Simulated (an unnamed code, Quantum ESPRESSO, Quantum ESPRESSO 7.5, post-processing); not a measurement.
# Mo(110) under a row of overlayers

Which overlayers raise and which lower the work function of Mo(110), and does electronegativity predict it?

Calculated with Quantum ESPRESSO 7.5; plane-wave DFT, PBE, GBRV ultrasoft pseudopotentials (geometry by the unnamed code with PAW datasets; geometry under PBE).

**Measured values to reproduce.**

For Mo (clean (110) face), “Anisotropic work function of elemental crystals” (2019, arxiv:1902.07811) quotes earlier work: work function (clean (110) face) 4.95 eV.

## Step 1: The structure

The cell holds 5 atoms: 5 Mo. Its edges and angles: a = 2.728 Å, b = 2.728 Å, c = 24.910 Å, α = 90.0°, β = 90.0°, γ = 70.5°. It derives from Mo. Vacuum lies along c.

This is the clean slab. Each overlayer is one atom a surface cell, set on the long-bridge site and held there by symmetry.

## Step 2: Relaxation with the unnamed code, clean face

A relaxation in the unnamed code fixes the structure of this slab for the runs on it.

File input.yaml:

```yaml
crystal:
  lattice:
    - [2.2273863607, -1.575, 0.0]
    - [2.2273863607, 1.575, 0.0]
    - [0.0, 0.0, 24.909545443]
  atoms:
    - { symbol: Mo, position: [0.0, 0.0, 0.3211620227] }
    - { symbol: Mo, position: [0.5, 0.5, 0.4105810114] }
    - { symbol: Mo, position: [0.0, 0.0, 0.5] }
    - { symbol: Mo, position: [0.5, 0.5, 0.5894189886] }
    - { symbol: Mo, position: [0.0, 0.0, 0.6788379773] }
kpoints:
  mp_grid: { grid: [10, 10, 1] }
hamiltonian:
  xc: pbe
scf:
  occupations: { method: fermi_dirac, width: 0.1 }
  convergence: { dr2_threshold: 1.0e-08 }
efield:
  axis: 3
  dipole_correction: true
  ramp_position: 0.97
  ramp_width: 0.04
relax:
  f_tol: 0.01
  constraints: [{ sites: [0, 1, 2] }]
output:
  write_potential: true
  write_density: true
  volumetric_format: npy
```

The run is started by

```
$ dft run input.yaml --threads 4 --pin off --max-ram 8192MiB --backend cpu --events-out ev --progress --plain --runs-dir out
```

The runs that follow: self-consistent run, clean face; projected density of states, clean face; relaxation with the unnamed code, Cu overlayer; self-consistent run, Cu overlayer; relaxation with the unnamed code, Au overlayer; self-consistent run, Au overlayer; projections on atomic orbitals, Au overlayer; relaxation with the unnamed code, Pd overlayer; ground state, Pd overlayer; projected density of states, Pd overlayer; the series side by side; by hand. Settings of the main run: cutoff 40 Ry, smearing, Marzari-Vanderbilt smearing, smearing width 0.02 Ry, assume isolated esm, esm bc bc1, SCF threshold 1.00e-7 Ry, gbrv-pbe-1.5 potentials, 10×10×1 k-mesh, mpi ranks 4, pools 4, omp threads 1, overlayer clean.

What does the calculation give for the work function of the clean face and change under Au?

On a clean face of 4.57 eV the changes run from +0.01 eV (Pd) to +0.35 eV (Au) (PBE, GBRV ultrasoft). Of 4 overlayers planned, 2 are shown; the others were not run or did not converge. The bare face moves by 0.03 eV over the row; it should not move at all, so the changes above are uncertain by about as much.

| Item | Value |
| --- | --- |
| work function of the clean face | 4.57 eV |
| change under Au | +0.35 eV |

Full 1×1 monolayers on one site are model structures; at this coverage neighbours depolarise each other, and real layers may take other sites or reconstruct. The upper layers were relaxed under PBE at the tabulated lattice constant. Spin-orbit coupling is left out; depending on the atoms that carry the levels of interest, it can split and shift them by tenths of an eV to an eV or more.

Calculation against experiment:

```
                             quantity  measured  PBE, GBRV ultrasoft, clean
work function (clean (110) face) (eV)      4.95             4.57 (-0.38 eV)
```

Measured values from arxiv:1902.07811 (2019).

**Verdict.** The work function is off by -0.38 eV: a clear miss. The grades are ours: good and fair within 3 and 7 % for the work function. Other measurements of the same face can differ from the value quoted by 0.1 to 0.2 eV.

Measured cost of this study's runs, whether or not they are used above (PBE), on shared hosts:

| program | run | formula | atoms | k-mesh | cutoff | hardware | wall time |
| --- | --- | --- | --- | --- | --- | --- | --- |
| unnamed code | relaxation of atoms | Mo | 5 | 10×10×1 | 420 eV | 4 threads of Arm Neoverse V2 | 20 s |
| unnamed code | relaxation of atoms | CuMo5 | 6 | 10×10×1 | 420 eV | 4 threads of Arm Neoverse V2 | 31 s |
| unnamed code | relaxation of atoms | Mo5Au | 6 | 10×10×1 | 420 eV | 4 threads of Arm Neoverse V2 | 27 s |
| unnamed code | relaxation of atoms | Mo5Pd | 6 | 10×10×1 | 420 eV | 4 threads of Arm Neoverse V2 | 29 s |

Each time is that of one step. Some steps read the files of earlier runs, which need not all be listed here.

[Logs are printed without paths, hosts, clocks, repeated set-up lines and the standing remarks that a program may print on its own settings, such as how far it seeks lower states.]

[Hosts, paths, dates, database ids (printed as entryN), source tags and the programs' standing remarks are cut or masked in the printed files.]

[Maps of the electrostatic potential energy from the unnamed code leave out the sawtooth potential of an applied field or a dipole correction, so their vacuum need not be flat; planar profiles and work functions include it.]
